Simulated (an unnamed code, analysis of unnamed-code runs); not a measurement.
**V_Rb under the (110) surface of RbIO3: energy against depth**

How does the energy of V_Rb change with depth under the (110) face of RbIO3? Model: a cell of 40 host atoms with 1 Rb taken out, a symmetric slab with vacuum.

Calculated with the unnamed code; plane-wave PAW DFT, PBE; a slab with vacuum, neutral defects.

## Step 1: The structure

The cell holds 39 atoms: 7 Rb, 8 I and 24 O. Cell: a = 15.630 Å, b = 11.043 Å, c = 25.000 Å, α = 90.0°, β = 90.0°, γ = 160.4°. It derives from RbIO3 (space group R3m), repeated 2×1×1. Vacuum lies along c. Nearest the centre at fractional (0.268, 0.027, 0.699): O19 at 2.92 Å, O38 at 2.94 Å, O39 at 2.95 Å, O34 at 3.01 Å, O18 at 3.07 Å, O15 at 3.31 Å, O17 at 3.54 Å, O37 at 3.66 Å.

As a file:

```xyz
39
Lattice="15.6296 0.0000 0.0000 -10.4025 3.7052 0.0000 0.0000 0.0000 25.0000" Properties=species:S:1:pos:R:3
Rb    3.9670    0.1489   10.9333
Rb   -1.2843    1.9551    7.5397
Rb   -1.2366    2.0000   14.0676
I     0.0278    0.0378   10.7764
I    -5.2839    1.7826    7.5654
I    -0.0867   -0.0724   17.4373
I    -5.1756    1.8896   14.2258
O    -1.2973    2.3999   10.8091
O     3.8858    0.5298    7.5175
O     1.2775    1.0099    6.4973
O    -3.4610    3.2919    9.2409
O     1.7937    1.4588    9.2110
O    -3.7164    3.1101   12.0551
O    -1.3198    2.3800   17.4824
O     3.9027    0.5469   14.1886
O     1.4825    1.2590   12.9456
O    -3.4120    3.3116   15.7905
O     1.7398    1.4355   15.7599
O    -3.9278    2.8593   18.5038
Rb   11.7830    0.1487   10.9228
Rb    6.5326    1.9574    7.5434
Rb   11.7294    0.1021   17.4566
Rb    6.5806    2.0008   14.0774
I     7.8439    0.0375   10.7749
I     2.5335    1.7811    7.5630
I     7.7305   -0.0735   17.4387
I     2.6412    1.8892   14.2262
O     6.5077    2.3929   10.8168
O    11.6924    0.5244    7.5369
O     9.0926    1.0087    6.4982
O     4.3525    3.2941    9.2418
O     9.5955    1.4746    9.2114
O     4.0910    3.1211   12.0563
O     6.4872    2.3748   17.4688
O    11.7068    0.5393   14.1894
O     9.2921    1.2662   12.9448
O     4.3925    3.3243   15.7904
O     9.5490    1.4426   15.7594
O     3.8860    2.8596   18.5035
```

The cell's shortest repeat is 6.4 Å.

## Step 2: The clean slab

The slab is cut stoichiometric, symmetric and without a dipole, at the in-plane lattice of the database's bulk structure, and all its atoms relax. Miller indices refer to pymatgen's conventional standard cell, whose axes can be ordered otherwise than in the space-group symbol.

slab/input.yaml reads:

```yaml
crystal:
  lattice:
    - [7.814778, 0.0, 0.0]
    - [-10.402462, 3.705155, 0.0]
    - [0.0, 0.0, 25.0]
  atoms:
    - { symbol: Rb, position: [0.5469289, 0.0312859, 0.4362454] }
    - { symbol: Rb, position: [0.5469289, 0.5312859, 0.3087363] }
    - { symbol: Rb, position: [0.5469289, 0.0312859, 0.6912637] }
    - { symbol: Rb, position: [0.5469289, 0.5312859, 0.5637546] }
    - { symbol: I, position: [0.0031506, 0.0021004, 0.4362454] }
    - { symbol: I, position: [0.0031506, 0.5021004, 0.3087363] }
    - { symbol: I, position: [0.0031506, 0.0021004, 0.6912637] }
    - { symbol: I, position: [0.0031506, 0.5021004, 0.5637546] }
    - { symbol: O, position: [0.6750069, 0.6384743, 0.4362454] }
    - { symbol: O, position: [0.6750069, 0.1384743, 0.3087363] }
    - { symbol: O, position: [0.6750069, 0.3557697, 0.2533219] }
    - { symbol: O, position: [0.6750069, 0.8557697, 0.3808311] }
    - { symbol: O, position: [0.6750069, 0.3557697, 0.3641506] }
    - { symbol: O, position: [0.6750069, 0.8557697, 0.4916597] }
    - { symbol: O, position: [0.6750069, 0.6384743, 0.6912637] }
    - { symbol: O, position: [0.6750069, 0.1384743, 0.5637546] }
    - { symbol: O, position: [0.6750069, 0.3557697, 0.5083403] }
    - { symbol: O, position: [0.6750069, 0.8557697, 0.6358494] }
    - { symbol: O, position: [0.6750069, 0.3557697, 0.6191689] }
    - { symbol: O, position: [0.6750069, 0.8557697, 0.7466781] }
basis:
  ecutwfc: 420
  xc_grid: 2
hamiltonian:
  xc: pbe
kpoints:
  mp_grid: { grid: [4, 3, 1] }
scf:
  occupations: { method: fermi_dirac, width: 0.01 }
  max_iter: 80
relax:
  f_tol: 0.01
  max_steps: 100
  random_displacement: { amplitude: 0.03, seed: 2488 }
output:
  forces: true
  eigenvalues: true
```

Launch:

```bash
$ dft run input.yaml --threads 4 --pin off --max-ram 6594MiB --backend cpu --events-out ev --progress --plain --runs-dir out
```

Numbers of over 12 decimals in the logs are rounded to 6 here.

The log of the run:

```text
[... repeated set-up lines and file paths are left out, and long positions are rounded to six places ...]
The last accepted step is kept in <dir> (removed where the run ends without a failure and the disk answers)
basis.fft_grid_basis auto: the FFT boxes are laid along the combinations [[1, 1, 0], [-2, -1, 0], [0, 0, 1]] of the cell's own vectors, 4.519, 6.407 and 25.000 Å long. The dense box has 32×45×180 points. [...]
Engine: dft, aarch64-unknown-linux-gnu
Pseudopotentials: kind: paw
Pseudopotential: Rb, paw, valence charge 9, recommended cutoff 420 eV (normal), Rb.paw
Pseudopotential: I, paw, valence charge 17, recommended cutoff 420 eV (normal), I.paw
Pseudopotential: O, paw, valence charge 6, recommended cutoff 420 eV (normal), O.paw
Functional definition: PBE
  parameter kappa = 0.804
  parameter beta = 0.066725
  exchange = pbe_x(kappa = kappa, mu = beta*pi^2/3)
  correlation = pbe_c(beta = beta)
Crystal: 20 atoms, lattice volume = 723.874 Å³
Basis set: ecut = 420 eV, 14201 PW (Γ), FFT grids on a1+a2, −2a1−a2, a3, exchange–correlation on 64×90×360 points (8 copies of the dense FFT grid, shifted against one another)
Bands: 108, of which v1, the nominal top of the filled ones, is band 88 counted from 1 (87 counted from 0)
Symmetry: 1 space group operations
k-points: 7 of 12 (time reversal used)
Non-local potential: Rb, projectors of the file, l = 0: 3, l = 1: 2, l = 2: 2
Non-local potential: I, projectors of the file, l = 0: 2, l = 1: 2, l = 2: 2, l = 3: 2
Non-local potential: O, projectors of the file, l = 0: 2, l = 1: 2, l = 2: 1
PAW form: soft (Blöchl's): semilocal exchange-correlation on the pseudo side does not see the compensation charge
PAW one-centre angular grid: Rb, 110 points (default); XC on 64 Gauss nodes
PAW one-centre angular grid: I, 590 points (default); XC on 64 Gauss nodes
PAW one-centre angular grid: O, 110 points (default); XC on 64 Gauss nodes
Initial density: superposition of atomic densities (neutral atoms: chi_scale 0, normalization atom), corrected by the library's trained network
Initial wavefunctions: pseudopotential atomic-orbital guess
Functional: x = pbe(κ = 0.804, μ = 0.219515), c = pbe(β = 0.066725)
SCF iter   1: F=—  HF=-49917.874463 eV  |F-HF|=—  |Δ(HF+E_count)|=         —  Δρ=2.54e-3  dr2=5.94e-2  ethr=1.77e-3  ⟨swp⟩=7.1  Hψ=3803  notcnv=0  defer=44
preconditioner: auto → Resta (q_TF=auto, 2.155 Å⁻¹)  ε∞=2.4  [insulator: Δε(μ)=2.821 eV  Ē_g=12.999 eV  σ=0.010 eV  W_gap=1.00  n_scr=130 (ndim 8)  ℏωp=15.6 eV  f_vac=0.478  D(μ)=0.00/eV (n_scr^D=0)  ε∞_Penn≈2.4  vacuum switching on, ρ_ref=1.2e-2 e/Å³]
SCF iter   2: F=—  HF=-49917.866780 eV  |F-HF|=—  |Δ(HF+E_count)|=   7.68e-3  Δρ=1.45e-3  dr2=1.17e-2  ethr=3.37e-5  ⟨swp⟩=3.1  Hψ=1572  notcnv=0  defer=100
[...]
Harris-Foulkes:  -49918.359974 eV  (|F-HF|=3.23e-8)
Internal energy: -49918.359974 eV  (E = F + TS)
E sigma→0 (E₀):  -49918.359974 eV
Fermi energy:    1.282508 eV
--- Per-component energies (eV) ---
  E_band       = -2988.329803
  E_kinetic    = 3629.989030
  E_local      = -109752.656210  (includes V_loc(G=0)·N_el)
  E_nonlocal   = 904.396947
  E_hartree    = 53327.134227
  E_xc         = -1921.656333
  E_vxc        = -2193.683532  (∫ρ·V_xc dr)
  E_paw        = -31627.198089  (= ΣΔE_a)
  E_vpaw       = -2230.660118  (= ΣTr[D̂ρ^β])
  E_aug_tail   = 0.029245  (compensation charges beyond the density's cutoff)
  E_ewald      = 35521.601209
  E_smearing   = -0.000000  (= −TS)
  E_closure    = 0.000000  (closes the sum)
  Σ components = -49918.359974   (vs F -49918.359974, Δ=0.00e0)
--- Forces (eV/Å), atoms counted from 1 ---
  atom   1  Rb    -0.00074560    -0.00109426    -0.00020809
  atom   2  Rb     0.00107267    -0.00151791    -0.00055365
  atom   3  Rb     0.00068346    -0.00161077    -0.00007047
  atom   4  Rb     0.00013551    -0.00116128     0.00050862
  atom   5  I     -0.00087673    -0.00099506     0.00099688
  atom   6  I      0.00281671     0.00113408     0.00117696
  atom   7  I      0.00428400     0.00083943    -0.00018760
  atom   8  I     -0.00216114    -0.00035727    -0.00158109
[...]
atom  17  O      0.00103406     0.00111175     0.00161377
  atom  18  O     -0.00184646    -0.00078325     0.00118422
  atom  19  O     -0.00088131     0.00272253     0.00009865
  atom  20  O     -0.00174556    -0.00164738    -0.00116163
  max |Σ_I F_I| component: 4.98e-5 eV/Å
--- Band table (eV; the first three rows and the last of 7) ---
  k-point 0: bands = ["-47.0746", "-47.0739", "-47.0637", "-47.0630", [... 100 left out ...] "7.0997", "7.3521", "7.4087", "7.6355"]
  k-point 1: bands = ["-47.0744", "-47.0737", "-47.0637", "-47.0630", [... 100 left out ...] "7.4764", "7.6226", "7.7939", "7.8998"]
  [... further k-points left out ...]
--- Relaxed structure (11 steps of the walk, 11 accepted, 0 SCFs on fresh bases) ---
  F+E_penalty+E_count = -49918.35997377 eV   max|allowed force component| = 4.286e-3 eV/Å
  atoms:
    - { symbol: Rb, position: [0.561057, 0.040155, 0.437169] }
    - { symbol: Rb, position: [0.538049, 0.527890, 0.301635] }
    - { symbol: Rb, position: [0.538243, 0.028028, 0.698451] }
    - { symbol: Rb, position: [0.560977, 0.540144, 0.562873] }
    - { symbol: I, position: [0.016736, 0.009886, 0.430972] }
    - { symbol: I, position: [-0.036456, 0.480681, 0.302582] }
    - { symbol: I, position: [-0.036219, -0.019131, 0.697480] }
    - { symbol: I, position: [0.016596, 0.509763, 0.569082] }
    - { symbol: O, position: [0.694161, 0.646648, 0.432449] }
    - { symbol: O, position: [0.685130, 0.141846, 0.301073] }
    - { symbol: O, position: [0.525531, 0.272280, 0.259947] }
    - { symbol: O, position: [0.739482, 0.888314, 0.369599] }
    - { symbol: O, position: [0.755433, 0.395812, 0.368500] }
    - { symbol: O, position: [0.642686, 0.840448, 0.482179] }
    - { symbol: O, position: [0.685357, 0.642030, 0.699027] }
    - { symbol: O, position: [0.693900, 0.146460, 0.567593] }
    - { symbol: O, position: [0.642601, 0.340386, 0.517878] }
    - { symbol: O, position: [0.755404, 0.895767, 0.631564] }
    - { symbol: O, position: [0.739417, 0.388231, 0.630458] }
    - { symbol: O, position: [0.525960, 0.772628, 0.740126] }
[key lines of the parts left out:]
SCF converged after 3 iterations
Free energy (F): -49918.359974 eV
```

It took 3.7 min on 4 threads of Arm Neoverse V1, shared host; peak memory 1.9 GiB; 15 min of CPU time.

The steps of the relaxation:

```
step  energy less that of the first step (eV)  largest force component (eV/Å)
   1                                   0.0000                          2.0415
   2                                  -0.3175                          0.3701
   3                                  -0.4141                          0.5423
   4                                  -0.4342                          0.2499
   5                                  -0.4699                          0.1586
   6                                  -0.4797                          0.1372
   7                                  -0.4879                          0.0488
   8                                  -0.4908                          0.0391
   9                                  -0.4916                          0.0381
  10                                  -0.4920                          0.0042
  11                                  -0.4920                          0.0043
```

The atoms that moved most (Å, from the sites as typed, ahead of the random displacement, the mean shift of all atoms taken out):

```csv
atom,dx,dy,dz,length
O11,-0.301,-0.301,0.165,0.457
O20,-0.301,-0.300,-0.165,0.456
O12,0.164,0.129,-0.282,0.350
O19,0.164,0.129,0.281,0.350
O18,0.211,0.157,-0.108,0.284
O13,0.210,0.157,0.108,0.284
O14,-0.095,-0.048,-0.238,0.261
O17,-0.095,-0.049,0.238,0.260
```

The relaxed structure:

```xyz
20
Lattice="7.8148 0.0000 0.0000 -10.4025 3.7052 0.0000 0.0000 0.0000 25.0000" Properties=species:S:1:pos:R:3
Rb    3.9668    0.1488   10.9292
Rb   -1.2866    1.9559    7.5409
Rb    3.9147    0.1038   17.4613
Rb   -1.2349    2.0013   14.0718
I     0.0280    0.0366   10.7743
I    -5.2852    1.7810    7.5646
I    -0.0840   -0.0709   17.4370
I    -5.1731    1.8888   14.2270
O    -1.3020    2.3959   10.8112
O     3.8786    0.5256    7.5268
O     1.2745    1.0088    6.4987
O    -3.4618    3.2913    9.2400
O     1.7861    1.4665    9.2125
O    -3.7203    3.1140   12.0545
O    -1.3228    2.3788   17.4757
O     3.8991    0.5427   14.1898
O     1.4809    1.2612   12.9469
O    -3.4149    3.3190   15.7891
O     1.7398    1.4385   15.7615
O    -3.9270    2.8627   18.5031
```

With the common shift taken out, atoms move by up to 0.46 Å from the bulk-cut sites, and by up to 0.28 Å along the normal.

On a dense mesh the slab's energy differs by under 1 meV an atom, so the sampling is kept; the layers are compared at one sampling, where most of this error should cancel, which was not tested.

## Step 3: Does the supercell reconstruct?

The clean supercell is relaxed from displaced atoms, since a reconstruction that only the larger cell allows would otherwise be counted to the defect.

pristine.relax/input.yaml reads:

```yaml
crystal:
  lattice:
    - [15.629556, 0.0, 0.0]
    - [-10.402462, 3.705155, 0.0]
    - [0.0, 0.0, 25.0]
  atoms:
    - { symbol: Rb, position: [0.2805287, 0.04015489, 0.43716933] }
    - { symbol: Rb, position: [0.26902432, 0.52788971, 0.30163496] }
    - { symbol: Rb, position: [0.26912157, 0.02802798, 0.69845121] }
    - { symbol: Rb, position: [0.28048864, 0.54014365, 0.56287263] }
[... 30 atom lines left out ...]
    - { symbol: O, position: [0.84267843, 0.64203043, 0.6990266] }
    - { symbol: O, position: [0.84694979, 0.14646046, 0.56759269] }
    - { symbol: O, position: [0.82130034, 0.34038592, 0.51787767] }
    - { symbol: O, position: [0.87770185, 0.89576654, 0.63156418] }
    - { symbol: O, position: [0.86970844, 0.38823132, 0.63045847] }
    - { symbol: O, position: [0.76297997, 0.77262771, 0.74012576] }
basis:
  ecutwfc: 420
  xc_grid: 2
hamiltonian:
  xc: pbe
kpoints:
  mp_grid: { grid: [2, 3, 1] }
scf:
  occupations: { method: fermi_dirac, width: 0.01 }
  max_iter: 100
output:
  forces: true
relax:
  f_tol: 0.015
  max_steps: 80
  random_displacement: { amplitude: 0.05, seed: 2497 }
```

The log of the run:

```text
[...]
Crystal: 40 atoms, lattice volume = 1447.748 Å³
Basis set: ecut = 420 eV, 28349 PW (Γ), FFT grids on a1+a2, a1+2a2, a3, exchange–correlation on 90×128×360 points (8 copies of the dense FFT grid, shifted against one another)
Bands: 216, of which v1, the nominal top of the filled ones, is band 176 counted from 1 (175 counted from 0)
Symmetry: 1 space group operations
k-points: 4 of 6 (time reversal used)
[...]
SCF iter   1: F=—  HF=-99836.074734 eV  |F-HF|=—  |Δ(HF+E_count)|=         —  Δρ=2.45e-3  dr2=1.74e-1  ethr=1.77e-3  ⟨swp⟩=6.8  Hψ=4214  notcnv=0  defer=54
[...]
SCF iter   8: F=-99836.049014 eV  HF=-99836.049014 eV  |F-HF|=7.06e-7  |Δ(HF+E_count)|=   6.21e-6  Δρ=1.30e-5  dr2=1.92e-6  ethr=1.60e-9  ⟨swp⟩=4.0  Hψ=2808  notcnv=0
SCF 1 converged in 8 iterations: F = -99836.049014 eV  dr2 = 1.92e-6
[...]
- { symbol: O, position: [0.264166, 0.274098, 0.260027] }
    - { symbol: O, position: [0.370910, 0.889997, 0.369767] }
    - { symbol: O, position: [0.377826, 0.395245, 0.368572] }
    - { symbol: O, position: [0.321912, 0.840931, 0.482335] }
    - { symbol: O, position: [0.344110, 0.643894, 0.699429] }
    - { symbol: O, position: [0.348963, 0.149140, 0.567675] }
[...]
- { symbol: Rb, position: [0.781630, 0.041674, 0.437044] }
    - { symbol: Rb, position: [0.770602, 0.529838, 0.301869] }
    - { symbol: Rb, position: [0.769821, 0.029089, 0.698396] }
    - { symbol: Rb, position: [0.781467, 0.541540, 0.563229] }
    - { symbol: I, position: [0.509615, 0.011650, 0.431127] }
    - { symbol: I, position: [0.483068, 0.482255, 0.302653] }
    - { symbol: I, position: [0.482427, -0.018300, 0.697682] }
    - { symbol: I, position: [0.509371, 0.511423, 0.569181] }
[...]
- { symbol: O, position: [0.822997, 0.343285, 0.517924] }
    - { symbol: O, position: [0.879206, 0.898741, 0.631750] }
    - { symbol: O, position: [0.871126, 0.390897, 0.630509] }
    - { symbol: O, position: [0.763335, 0.773337, 0.740271] }
[key lines of the parts left out:]
SCF converged after 7 iterations
Free energy (F): -99836.719914 eV
Fermi energy:    1.282496 eV
```

It took 4.6 min on 4 threads; peak memory 4.4 GiB; 14 min of CPU time.

Atoms end at most 0.01 Å from the small cell's positions, so the small cell's structure is at least a local minimum.

(Continued in part 2 of 3.)

[Logs are printed without paths, hosts, clocks, repeated set-up lines and the standing remarks that a program may print on its own settings, such as how far it seeks lower states.]

[Hosts, paths, dates, database ids (printed as entryN), source tags and the programs' standing remarks are cut or masked in the printed files.]

[Maps of the electrostatic potential energy from the unnamed code leave out the sawtooth potential of an applied field or a dipole correction, so their vacuum need not be flat.]
